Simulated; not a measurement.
Related calculations, starting from BaSrYNbO6 (F-43m).

Symmetry: F-43m, No. 216, cubic system. Conventional cell: a = 8.505 Å, b = 8.505 Å, c = 8.505 Å, α = 90.00°, β = 90.00°, γ = 90.00°. Nearest to Ba lie 12 O at 3.01 Å. Nearest to Sr lie 12 O at 3.01 Å. Y has 6 O at 2.24 Å nearest. Nearest to Nb lie 6 O at 2.02 Å. Nearest to O lie 1 Nb at 2.02 Å and 1 Y at 2.24 Å and 2 Ba at 3.01 Å and 2 Sr at 3.01 Å. Farther neighbours and most contacts between anions are not listed.

```xyz
10
Lattice="0.0000 4.2525 4.2525 4.2525 0.0000 4.2525 4.2525 4.2525 0.0000" Properties=species:S:1:pos:R:3 pbc="T T T"
Ba    2.1262    2.1262    2.1262
Sr    6.3787    6.3787    6.3787
Y     4.2525    4.2525    4.2525
Nb    0.0000    0.0000    0.0000
O     2.0165    4.2525    4.2525
O     6.4884    4.2525    4.2525
O     4.2525    4.2525    6.4884
O     4.2525    4.2525    2.0165
O     4.2525    2.0165    4.2525
O     4.2525    6.4884    4.2525
```

The cell and positions are those that the Materials Project relaxed with its own functionals (PBE, PBE+U or r2SCAN), kept fixed. Spin-orbit coupling is left out unless a run names it.

Gaps on one mesh (2×2×2 mesh, 641 empty bands, screening to 150 eV, PAW set soft_1 files) as the start is changed. Program: an electronic-structure code.

```
                                  run  exact-exchange fraction  start gap (eV)  G0W0 gap (eV)
                                  PBE                        0           2.919          4.333
PBE with 10 % screened exact exchange                      0.1           3.470          4.565
PBE with 35 % screened exact exchange                     0.35           4.958          5.089
PBE with 60 % screened exact exchange                      0.6           6.590          5.546
PBE with 75 % screened exact exchange                     0.75           7.630          5.793
```

Question: Fit the last column against the exact-exchange fraction by a straight line and predict the withheld run, PBE with 40 % screened exact exchange (exact-exchange fraction = 0.4). How good is the prediction?

Least squares: the means are x = 0.36 and y = 5.065 eV; Σ(x − x̄)(y − ȳ) = 0.7928 and Σ(x − x̄)² = 0.407, so the slope is 1.948.

G0W0: 4.364 +1.9478 x eV, with an r.m.s. residual of 0.028 eV. It predicts 5.143 eV; the run gave 5.185 eV, a miss of +0.042 eV, 3 % of the range of the series. The prediction is good.

The start's gap rises by 6.28 eV per unit and the G0W0 gap by 1.95 eV, 31 % of it: G0W0 removes part of the dependence on its start, not all.

Limits: not at the basis limit; no spin-orbit coupling; coarse k mesh.

Wall times in the study that this comes from, which may hold more runs than are used here (G0W0, BaSrYNbO6, 10 atoms, k-mesh 2×2×2, cutoff 420 eV, 641 empty bands, screening cutoff 150 eV, contour deformation), all on 1 × NVIDIA H100 80GB HBM3 (shared by up to 6 runs) with 2 threads of AMD EPYC 7R13 (Zen 3), shared host:

| level | runs | wall time |
| --- | --- | --- |
| PBE | 1 | 15 s |
| PBE-type hybrid | 5 | 36 to 47 s each |

[Paths, hosts, dates, memory and timing lines, banners, echoed tables and standing remarks are left out of the program output.]

[Logs are printed without paths, hosts, clocks, repeated set-up lines and the standing remarks that a program may print on its own settings, such as how far it seeks lower states.]

[Runs of the session that timed out or met a known fault of the program may be left out.]

[Cells called generated may have been cut or substituted from an entry of the Crystallography Open Database or the Materials Project.]

[Hosts, paths, dates, database ids (printed as entryN), source tags and the programs' standing remarks are cut or masked in the printed files.]
